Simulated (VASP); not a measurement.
# Elastic constants of diamond and the out-of-plane strain of a (111) layer, from LDA strain series

X-ray diffraction on a strained diamond layer often gives the lattice spacing along the surface normal. To turn that spacing into an in-plane strain, one must know how much the layer thins when it is stretched, and this depends on the face. Two computed strain series, on (001) and (111), are enough to find the three cubic elastic constants and to predict the thinning on (111) within LDA. To convert a spacing measured on real diamond, measured constants are the better input, as the comparison with experiment shows. The first route taken below to the shear constant contains an error. It is left in place until a check exposes it, and is then corrected.

## The law for a layer with a free surface

In the cube axes, Hooke's law for a cubic crystal has three constants: $C_{11}$, $C_{12}$ and $C_{44}$. A layer has equal strains $\varepsilon_\parallel$ in its plane and no stress along its normal. On (001) this condition reads $2C_{12}\varepsilon_\parallel+C_{11}\varepsilon_\perp=0$. With $D=-\varepsilon_\perp/\varepsilon_\parallel$ and $M$ the in-plane stress divided by $\varepsilon_\parallel$,

$$D_{001}=\frac{2C_{12}}{C_{11}},\qquad M_{001}=C_{11}+C_{12}-\frac{2C_{12}^2}{C_{11}}.$$

For (111), the strain in cube axes has equal diagonal elements $e=(2\varepsilon_\parallel+\varepsilon_\perp)/3$ and equal off-diagonal elements $s=(\varepsilon_\perp-\varepsilon_\parallel)/3$. Write $3B=C_{11}+2C_{12}$, where $B$ is the bulk modulus. The stress is $3Be+4C_{44}s$ along the normal and $3Be-2C_{44}s$ in the plane. Setting the first to zero gives

$$D_{111}=\frac{2(3B-2C_{44})}{3B+4C_{44}},\qquad M_{111}=\frac{6C_{44}\,(3B)}{3B+4C_{44}}.$$

The law is linear, but real stress also has a term in $\varepsilon^2$. In a least-squares slope through the origin, that term cancels when the strains come in pairs of opposite sign.

## Two constants from the (001) series

The lattice constant below sets the zero of strain and does not enter the arithmetic for the elastic constants.

| quantity | symbol | value | unit | origin |
| --- | --- | --- | --- | --- |
| cubic lattice constant of the unstrained cell, relaxed with LDA | $a_0$ | 3.5337 | Å | computed [1] |

[1] Computed: VASP 6.6.1, plane waves and PAW, LDA.

Series under biaxial strain in the (001) plane: imposed strain ε, free strain ε′ (along the normal) and mean in-plane stress σ (tension positive), both from their values at ε = 0 (computed: VASP 6.6.1, plane waves and PAW, LDA, atoms relaxed at each strain):

| ε (%) | ε′ (%) | σ (GPa) | ε² | ε·ε′ | ε·σ |
| --- | --- | --- | --- | --- | --- |
| −2.0 | 0.553 | −26.098 | 4.00 | −1.106 | 52.196 |
| −1.5 | 0.412 | −19.218 | 2.25 | −0.618 | 28.827 |
| −1.0 | 0.274 | −12.579 | 1.00 | −0.274 | 12.579 |
| 1.0 | −0.270 | 11.697 | 1.00 | −0.270 | 11.697 |
| 1.5 | −0.404 | 17.229 | 2.25 | −0.606 | 25.843 |
| 2.0 | −0.536 | 22.556 | 4.00 | −1.072 | 45.112 |
| sum |  |  | 14.50 | −3.946 | 176.255 |

The sums give the two slopes. The factor 100 converts strain from per cent. Each face was also run at one smaller strain of either sign. Those points are left out of the tables, and including them leaves the slopes practically unchanged.

$$D_{001}=-\frac{\sum\varepsilon\varepsilon'}{\sum\varepsilon^2}=-\frac{-3.946}{14.50}=0.2721$$

$$M_{001}=100\times\frac{\sum\varepsilon\sigma}{\sum\varepsilon^2}=100\times\frac{176.255}{14.50}=1216\ \text{GPa}$$

Substituting $C_{12}=D_{001}C_{11}/2$ into the modulus leaves one unknown:

$$C_{11}=\frac{M_{001}}{1+D_{001}/2-D_{001}^2/2}=\frac{1216}{1+0.2721/2-0.2721^2/2}=1106\ \text{GPa}$$

$$C_{12}=\frac{0.2721\times1106}{2}=150.5\ \text{GPa}$$

$$3B=1106+2\times150.5=1407\ \text{GPa}$$

At fixed $M_{001}$, the effect of an error in $D_{001}$ on $C_{11}$ is

$$\frac{\partial\ln C_{11}}{\partial\ln D}=\frac{0.2721\,(0.2721-0.5)}{1+0.2721/2-0.2721^2/2}=-0.056.$$

Thus $C_{11}$ hardly notices the error, while $C_{12}$ takes nearly all of it. The stress left along the normal in the runs is at most about 0.01 GPa. Against a stiffness near 1000 GPa, this is about one unit in the last printed digit of the free strain, and it moves $C_{12}$ by less than 1 GPa.

## The shear constant

The shear modulus of an elastic solid is half the difference between its longitudinal and transverse constants:

$$C_{44}=\frac{C_{11}-C_{12}}{2}=\frac{1106-150.5}{2}=477.8\ \text{GPa}$$

The (111) series can check this value.

Series under biaxial strain in the (111) plane: imposed strain ε, free strain ε′ (along the normal) and mean in-plane stress σ (tension positive), both from their values at ε = 0 (computed: VASP 6.6.1, plane waves and PAW, LDA, atoms relaxed at each strain):

| ε (%) | ε′ (%) | σ (GPa) | ε² | ε·ε′ | ε·σ |
| --- | --- | --- | --- | --- | --- |
| −2.0 | 0.241 | −28.942 | 4.00 | −0.482 | 57.884 |
| −1.5 | 0.179 | −21.227 | 2.25 | −0.268 | 31.840 |
| −1.0 | 0.118 | −13.838 | 1.00 | −0.118 | 13.838 |
| 1.0 | −0.113 | 12.648 | 1.00 | −0.113 | 12.648 |
| 1.5 | −0.168 | 18.547 | 2.25 | −0.252 | 27.821 |
| 2.0 | −0.221 | 24.172 | 4.00 | −0.442 | 48.344 |
| sum |  |  | 14.50 | −1.675 | 192.375 |

$$M_{111}=100\times\frac{192.375}{14.50}=1327\ \text{GPa}$$

If $2C_{44}=C_{11}-C_{12}$, the denominator of the (111) law becomes $3C_{11}$, and

$$M_{111}=\frac{(C_{11}-C_{12})(C_{11}+2C_{12})}{C_{11}}=C_{11}+C_{12}-\frac{2C_{12}^2}{C_{11}}=M_{001}.$$

The two faces would have the same modulus, yet the series give 1327 and 1216 GPa. The difference of 111 GPa is far beyond rounding.

The fault is the relation used for $C_{44}$. It holds for an isotropic solid, in which all directions are equivalent. Cubic symmetry leaves $C_{44}$ independent of $C_{11}-C_{12}$, so it has to come from the (111) modulus itself:

$$C_{44}=\frac{M_{111}\,(3B)}{6(3B)-4M_{111}}=\frac{1327\times1407}{6\times1407-4\times1327}=595.8\ \text{GPa}$$

This value replaces the 477.8 GPa found above, and only it is used from here on. Written as $1/C_{44}=6/M_{111}-4/(3B)$, the same law shows that an error of 0.1 % in $M_{111}$ becomes nearly 0.3 % in $C_{44}$. The Zener ratio measures the departure from isotropy:

$$A_Z=\frac{2C_{44}}{C_{11}-C_{12}}=\frac{2\times595.8}{1106-150.5}=1.25$$

A value above one means that the crystal is stiffer along [111] than along [001].

## The response of the (111) layer

The predicted ratio is

$$D_{111}^{*}=\frac{2(1407-2\times595.8)}{1407+4\times595.8}=\frac{2\times215.4}{3790}=0.114.$$

The free strains of the (111) series, not used so far, give it directly:

$$D_{111}=-\frac{-1.675}{14.50}=0.1155$$

| quantity | estimate | reference | unit | estimate less reference |
| --- | --- | --- | --- | --- |
| ratio −ε⊥/ε∥ of the (111) layer | 0.114 | 0.116 (a) | – | −0.0020 (−1.7 %) |
| C₁₁, against measurement | 1106 | 1075 (b) | GPa | +31 (+2.9 %) |
| C₁₂, against measurement | 150.5 | 125.3 (c) | GPa | +25.2 (+20 %) |
| C₄₄, against measurement | 595.8 | 575.2 (d) | GPa | +21 (+3.6 %) |
| lattice constant of the unstrained cell, against measurement (context: the zero of strain) | 3.5337 | 3.5664 (e) | Å | −0.033 (−0.9 %) |

(a) Full calculation: VASP 6.6.1, plane waves and PAW, LDA, atoms relaxed at each strain, slopes through the origin as in the table.

(b) Measured: "Elastic and mechanical softening in boron-doped diamond" (2017, PubMed Central 5324052); GHz-ultrasonic interferometry; natural type Ia single crystal; literature value for natural type Ia diamond; stated uncertainty 0.037 %.

(c) Measured: "Elastic and mechanical softening in boron-doped diamond" (2017, PubMed Central 5324052); GHz-ultrasonic interferometry; natural type Ia single crystal; literature value for natural type Ia diamond; stated uncertainty 0.80 %.

(d) Measured: "Elastic and mechanical softening in boron-doped diamond" (2017, PubMed Central 5324052); GHz-ultrasonic interferometry; natural type Ia single crystal; literature value for natural type Ia diamond; stated uncertainty 0.052 %.

(e) Measured: "Superconductivity in diamond" (2004, arXiv:cond-mat/0404156); X-ray diffraction; undoped diamond, literature reference value; Literature comparison value quoted in a figure caption; measurement temperature and sample not stated.

In LDA, a (111) layer stretched by 1 % therefore thins by about 0.11 %, less than half the thinning of a (001) layer. For real diamond this ratio is nearly a fifth too high, as the measured constants show in the next section, so it should not be used to convert a measured spacing.

The predicted and the directly fitted (111) ratio agree to about 2 %, which is as close as the fitted slopes allow. Eliminating $C_{44}$ from the (111) formulas gives $D_{111}=2-2M_{111}/(3B)$, so a change of only 0.1 % in $M_{111}/(3B)$ moves the ratio by about 0.002. Rounding, the last digit of the free strains and the terms in $\varepsilon^3$, which pairs of opposite sign do not cancel, can together do that. The elimination also shows what has been tested: both faces yield the same bulk modulus, as linear elasticity and cubic symmetry require. The agreement says nothing about the accuracy of LDA, and it does not test $C_{44}$ separately.

## Against measured diamond

The measured constants do test LDA, and all three computed values are too high. In GPa the misses in $C_{11}$ and $C_{12}$ are of similar size, but $C_{12}$ is small, so its miss amounts to 20 %, and the thinning feels it. The two misses nearly cancel in $C_{11}-C_{12}$, where the computed difference is within 1 % of the measured one. Most of the error in this pair therefore lies in the resistance to a change of volume, where $3B$ is about 6 % too high.

The small LDA cell can account for this. Its lattice constant is 0.9 % short, so its volume is nearly 3 % too small. The corresponding pressure is nearly 3 % of $B$, and in most solids $B$ rises by roughly four times the applied pressure, here a little over 10 %. This argues that the contraction is sufficient, and that some opposing error is present. That the opposing error comes from LDA's description of the bonds at fixed volume is a conjecture.

Vibrations soften the real crystal by a per cent or a few at room temperature, which also puts the static values too high. Part of this softening acts through expansion of the cell, so the two effects cannot simply be added. The excess in $C_{44}$ has the sign expected from both. It does not come from clamped atoms, since the atoms were relaxed at every strain.

The errors in the constants carry over to the thinning. On (001) the measured constants give a ratio of 2 × 125.3 / 1075 = 0.2331. The LDA ratio is larger by a factor of 0.2721 / 0.2331 = 1.17, mostly through $C_{12}$.

On (111) the measured $3B$ is needed first: 1075 + 2 × 125.3 = 1325.6 GPa. With 2 × 575.2 = 1150.4 the bracket in the numerator is 1325.6 − 1150.4 = 175.2 GPa. With 4 × 575.2 = 2300.8 the denominator is 1325.6 + 2300.8 = 3626.4 GPa. The ratio is then 2 × 175.2 / 3626.4 = 0.0966. The value predicted from the LDA constants is larger by a factor of 0.114 / 0.0966 = 1.18. The bracket is a small difference between $3B$ and $2C_{44}$, so the excess in $3B$ weighs heavily in it.

An in-plane strain found from a measured spacing with the LDA ratios would therefore be too small on both faces, and the measured constants should be used for that conversion. That a (111) layer thins by less than half as much as a (001) layer holds with either set.

The constants describe small strains. At 2 % tension on (001), the linear law already overstates the computed stress by about 8 %, and under compression it understates it. A strongly strained layer needs the next elastic terms.

## A neighbouring test

The same three constants predict the LDA thinning of a (110) layer under equal in-plane strains, with no further input. That ratio depends on $C_{44}$ directly, so a separate (110) series would test the shear constant that cancels from the (111) check.

Wall times in the study that this comes from, which may hold more runs than are used here (VASP, C, 2 atoms, cutoff 600 eV), on shared hosts:

| run | level | k-mesh | hardware | runs | wall time |
| --- | --- | --- | --- | --- | --- |
| cell relaxation | LDA | 14×14×14 | 8 MPI ranks of Intel Xeon 6975P-C (Granite Rapids) | 2 | 1.6 to 2.4 s each |
| relaxation of atoms | LDA | 14×14×14 | 2 MPI ranks of Intel Xeon 6975P-C (Granite Rapids) | 16 | 2.8 to 6.4 s each |
| SCF and bands | r2SCAN | 11×11×11 | 2 MPI ranks of Intel Xeon 6975P-C (Granite Rapids) | 8 | 12 to 14 s each |
| cell relaxation | LDA | 14×14×14 | 8 MPI ranks of Intel Xeon Platinum 8175M at 2.50GHz (Skylake/Cascade Lake) | 2 | 2.8 to 5.4 s each |
| relaxation of atoms | LDA | 14×14×14 | 2 MPI ranks of Intel Xeon Platinum 8175M at 2.50GHz (Skylake/Cascade Lake) | 29 | 6.2 to 29 s each |
| SCF and bands | r2SCAN | 11×11×11 | 2 MPI ranks of Intel Xeon Platinum 8175M at 2.50GHz (Skylake/Cascade Lake) | 9 | 38 to 40 s each |
